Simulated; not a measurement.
# AlN (P6_3mc): B_Al, q = 0

Aim: the structure, spin and electronic states of B_Al in AlN (P6_3mc) with charge 0. The model is a cell of 72 host atoms with 1 Al taken out and 1 B put in.

Main program and level: unnamed code; plane-wave PAW DFT, r2SCAN and HSE06; relaxation and single points of a defect supercell.

This is a report of a sequence of runs, with most program output left out.

## Step 1: Starting point

The cell holds 72 atoms: 35 Al, 36 N and 1 B. Cell: a = 9.320 Å, b = 9.320 Å, c = 9.956 Å, α = 90.0°, β = 90.0°, γ = 120.0°. It derives from AlN (space group P6_3mc). Nearest the centre at fractional (0.444, 0.556, 0.500): B34 at 0.00 Å, N11 at 1.89 Å, N43 at 1.89 Å, N35 at 1.89 Å, N40 at 1.90 Å, Al9 at 3.07 Å, Al13 at 3.07 Å, Al41 at 3.07 Å.

Screening for the image-charge correction: ε∞ = (4.49, 4.49, 4.72), ε0 = (8.15, 8.15, 9.65), computed on the host (DFPT, PBEsol, on the r2SCAN cell), and a cell off the functional's own equilibrium shifts the ionic part.

The cell's shortest repeat is 9.3 Å.

## Step 2: Geometry, r2SCAN

Each atom starts 0.05 Å or so off its site in a random direction: a symmetric start keeps its symmetry, and would miss off-centre moves and Jahn–Teller distortions. Forces are taken at one point at (¼, ¼, ¼).

The input, q0.relax/input.yaml:

```yaml
crystal:
  lattice:
    - [3.10652185, 3.0e-08, 0.0]
    - [-1.55326095, 2.69032682, 0.0]
    - [0.0, 0.0, 4.97823886]
  atoms:
    - { symbol: Al, position: [0.666667, 0.333333, 0.499203] }
    - { symbol: Al, position: [0.333333, 0.666667, 0.999203] }
    - { symbol: "N", position: [0.666667, 0.333333, 0.880797] }
    - { symbol: "N", position: [0.333333, 0.666667, 0.380797] }
  supercell: [3, 3, 2]
  defects: [{ substitution: { at: 33, symbol: B } }]
basis:
  ecutwfc: 500
  xc_grid: 2
hamiltonian:
  xc: r2scan
  pseudopotentials: { kind: paw, paw: { folder: soft_1 } }
kpoints:
  mp_grid: { grid: [1, 1, 1], shift: [0.25, 0.25, 0.25] }
scf:
  occupations: { method: fixed }
  max_iter: 100
output:
  forces: true
  charged_corrections:
    epsilon: [4.49, 4.49, 4.72]
    static_epsilon: [8.15, 8.15, 9.65]
    defect_position: [0.444444, 0.555556, 0.499602]
relax:
  f_tol: 0.02
  max_steps: 60
  random_displacement: { amplitude: 0.05, seed: 2511 }
checkpoint:
  write: "../q0.relax.run"
  compress: false
  write_wavefunctions: true
  write_every: 100000
```

Run with:

```sh
dft run input.yaml --threads 8 --pin off --max-ram 18841MiB --backend cpu --events-out ev --progress --plain --runs-dir out
```

The job ended after 43 s (8 threads of Arm Neoverse V1, shared host; peak memory 1.7 GiB).

Relaxation path:

| step | energy less that of the first step (eV) | largest force component (eV/Å) |
| --- | --- | --- |
| 1 | 0.0000 | 3.3708 |
| 2 | -2.4465 | 1.8067 |
| 3 | -3.2381 | 0.8937 |
| 4 | -3.2758 | 0.2955 |
| 5 | -3.2846 | 0.0275 |
| 6 | -3.2848 | 0.0109 |

The atoms that moved most (Å, from the sites as typed, ahead of the random displacement, the mean shift of all atoms taken out):

| atom | dx | dy | dz | length |
| --- | --- | --- | --- | --- |
| N40 | 0.003 | -0.002 | -0.208 | 0.208 |
| N35 | -0.169 | 0.097 | 0.069 | 0.207 |
| N43 | -0.004 | -0.194 | 0.068 | 0.206 |
| N11 | 0.165 | 0.101 | 0.069 | 0.205 |
| Al13 | 0.016 | 0.009 | -0.061 | 0.064 |
| Al37 | -0.015 | 0.009 | -0.061 | 0.064 |
| Al45 | 0.000 | -0.018 | -0.061 | 0.064 |
| Al9 | 0.039 | 0.022 | 0.041 | 0.061 |

The largest force component ends at 0.0109 eV/Å, within the tolerance of 0.02 eV/Å. The energy fell by 3.28 eV, counted from the randomly displaced start.

Neighbours of B34 at the end:

| atom | distance (Å) |
| --- | --- |
| N40 | 1.649 |
| N35 | 1.693 |
| N43 | 1.696 |
| N11 | 1.697 |
| Al37 | 2.973 |
| Al45 | 2.974 |
| Al13 | 2.974 |
| Al33 | 3.042 |
| Al41 | 3.044 |
| Al9 | 3.044 |
| Al58 | 3.066 |
| Al26 | 3.067 |
| Al66 | 3.067 |
| Al2 | 3.068 |
| Al42 | 3.069 |
| Al10 | 3.070 |

## Step 3: Relaxation, HSE06

A change of functional changes the forces, most of all where a carrier localises, so the structure is relaxed again under HSE06.

The input, q0.hrelax/input.yaml:

```yaml
crystal:
  checkpoint: "../q0.relax.run"
  host: checkpoint
basis:
  ecutwfc: 420
  xc_grid: 2
hamiltonian:
  xc: hse06
  pseudopotentials: { kind: paw, paw: { folder: soft_1 } }
kpoints:
  mp_grid: { grid: [1, 1, 1], shift: [0.25, 0.25, 0.25] }
scf:
  occupations: { method: fixed }
  max_iter: 100
output:
  forces: true
  charged_corrections:
    epsilon: [4.49, 4.49, 4.72]
    static_epsilon: [8.15, 8.15, 9.65]
    defect_position: [0.444444, 0.555556, 0.499602]
relax:
  f_tol: 0.03
  max_steps: 40
  escape_saddle: false
checkpoint:
  write: "../q0.hrelax.run"
  compress: false
  write_wavefunctions: true
  write_every: 100000
```

The job ended after 3.2 min (8 threads; peak memory 1.9 GiB; 25 min of CPU time).

Relaxation path:

| step | energy less that of the first step (eV) | largest force component (eV/Å) |
| --- | --- | --- |
| 1 | 0.0000 | 0.1178 |
| 2 | -0.0015 | 0.0620 |
| 3 | -0.0019 | 0.0156 |

The largest force component ends at 0.0156 eV/Å, within the tolerance of 0.03 eV/Å. The energy fell by 0.00 eV.

Neighbours of B34 at the end:

| atom | distance (Å) |
| --- | --- |
| N40 | 1.645 |
| N35 | 1.685 |
| N43 | 1.690 |
| N11 | 1.690 |
| Al37 | 2.972 |
| Al45 | 2.973 |
| Al13 | 2.973 |
| Al33 | 3.039 |
| Al41 | 3.041 |
| Al9 | 3.041 |
| Al58 | 3.065 |
| Al26 | 3.065 |
| Al66 | 3.066 |
| Al2 | 3.066 |
| Al42 | 3.068 |
| Al10 | 3.068 |

## Step 4: Single point on the relaxed structure

This run also reports how far each state near the gap is spread.

The input, q0.hyb/input.yaml:

```yaml
crystal:
  checkpoint: "../q0.hrelax.run"
  host: checkpoint
basis:
  ecutwfc: 420
  xc_grid: 2
hamiltonian:
  xc: hse06
  pseudopotentials: { kind: paw, paw: { folder: soft_1 } }
kpoints:
  mp_grid: { grid: [1, 1, 1], shift: [0.25, 0.25, 0.25] }
scf:
  occupations: { method: fixed }
  max_iter: 100
output:
  forces: true
  charged_corrections:
    epsilon: [4.49, 4.49, 4.72]
    static_epsilon: [8.15, 8.15, 9.65]
    defect_position: [0.444444, 0.555556, 0.499602]
  eigenvalues: true
  eigenstates: { localisation: true }
  populations: true
checkpoint:
  read: "../q0.hrelax.run"
  write: "../q0.hyb.run"
  compress: false
  write_wavefunctions: false
  write_every: 100000
```

Run time: 53 s. Hardware: 8 threads; peak memory 2 GiB; 6.6 min of CPU time.

From eigenstates.tsv, first k-point; energies on the run's zero. The participation number counts the atoms that a state is spread over, of 72; bands count from 0.

| spin | band | energy (eV) | occupation | participation | largest share on | share |
| --- | --- | --- | --- | --- | --- | --- |
| both | 138 | 5.596 | 2.00 | 41.9 | N40 | 0.06 |
| both | 139 | 5.634 | 2.00 | 38.1 | N35 | 0.07 |
| both | 140 | 5.798 | 2.00 | 43.4 | N19 | 0.04 |
| both | 141 | 5.826 | 2.00 | 39.5 | N35 | 0.06 |
| both | 142 | 5.835 | 2.00 | 37.9 | N43 | 0.06 |
| both | 143 | 5.966 | 2.00 | 44.4 | N35 | 0.04 |
| both | 144 | 12.643 | 0.00 | 60.7 | N59 | 0.03 |
| both | 145 | 12.767 | 0.00 | 66.3 | Al41 | 0.03 |
| both | 146 | 12.887 | 0.00 | 63.6 | N51 | 0.03 |
| both | 147 | 13.035 | 0.00 | 65.6 | Al50 | 0.03 |
| both | 148 | 13.091 | 0.00 | 65.8 | Al41 | 0.02 |

Under HSE06 at one point at (¼, ¼, ¼), the highest filled state is spread over 44 of 72 atoms, and the lowest empty one, 6.68 eV above it, is spread over 61 of 72 atoms.

Löwdin populations of the atoms near the centre, and their excess over far atoms of the same element, which can also hold differences between inequivalent host sites (the log counts sites from 0):

| atom | distance from the centre (Å) | electrons | excess |
| --- | --- | --- | --- |
| B34 | 0.04 | 2.640 | - |
| N43 | 1.67 | 5.848 | -0.194 |
| N35 | 1.68 | 5.847 | -0.195 |
| N11 | 1.68 | 5.848 | -0.194 |
| N40 | 1.68 | 5.854 | -0.189 |
| Al45 | 3.00 | 1.889 | -0.002 |
| Al13 | 3.00 | 1.889 | -0.001 |
| Al37 | 3.00 | 1.889 | -0.001 |

## Step 5: Summary of results

| Property | Result |
| --- | --- |
| charge | 0 |
| total moment | none, the run has no spin polarisation |
| energy gained in the first finished relaxation of this state as set up | 3.28 eV, from the randomly displaced start |
| largest displacement from the ideal sites (HSE06) | 0.21 Å, counted against the far atoms |
| neighbours of B34 (HSE06) | N 1.65, N 1.69, N 1.69, N 1.69, Al 2.97, Al 2.97, Al 2.97 Å |
| move of B34 off its site | 0.04 Å |
| highest filled state at the first k-point | spread over 44 of 72 atoms |
| lowest empty state at the first k-point | 6.68 eV above it, spread over 61 of 72 atoms |

What this shows: At charge 0 the cell relaxes by 3.28 eV from its start (a figure that depends in part on that start) in its first finished relaxation; after the last one (HSE06) atoms stand up to 0.21 Å from the ideal sites; at the first k-point the highest filled state is spread over 44 of 72 atoms and the lowest empty one lies 6.68 eV above it. The energy fell by 3.285 eV from the randomly displaced start; against the sites as typed, N40 ends farthest off, by 0.21 Å, once the mean shift is taken out. Under HSE06, from the first step to the last the energy fell by 0.002 eV, and the largest move was 0.007 Å (N35). Limits: one k-point off the zone centre stands for the whole zone.

[Logs are printed without paths, hosts, clocks, repeated set-up lines and the standing remarks that a program may print on its own settings, such as how far it seeks lower states.]

[Hosts, paths, dates, database ids (printed as entryN), source tags and the programs' standing remarks are cut or masked in the printed files.]

[A defect's name tells the site on which it was built; relaxed atoms can leave that site.]

[For some hosts the program warned that the k-mesh of the response run may be too coarse for force constants and the static dielectric constant; such warnings are not shown here.]
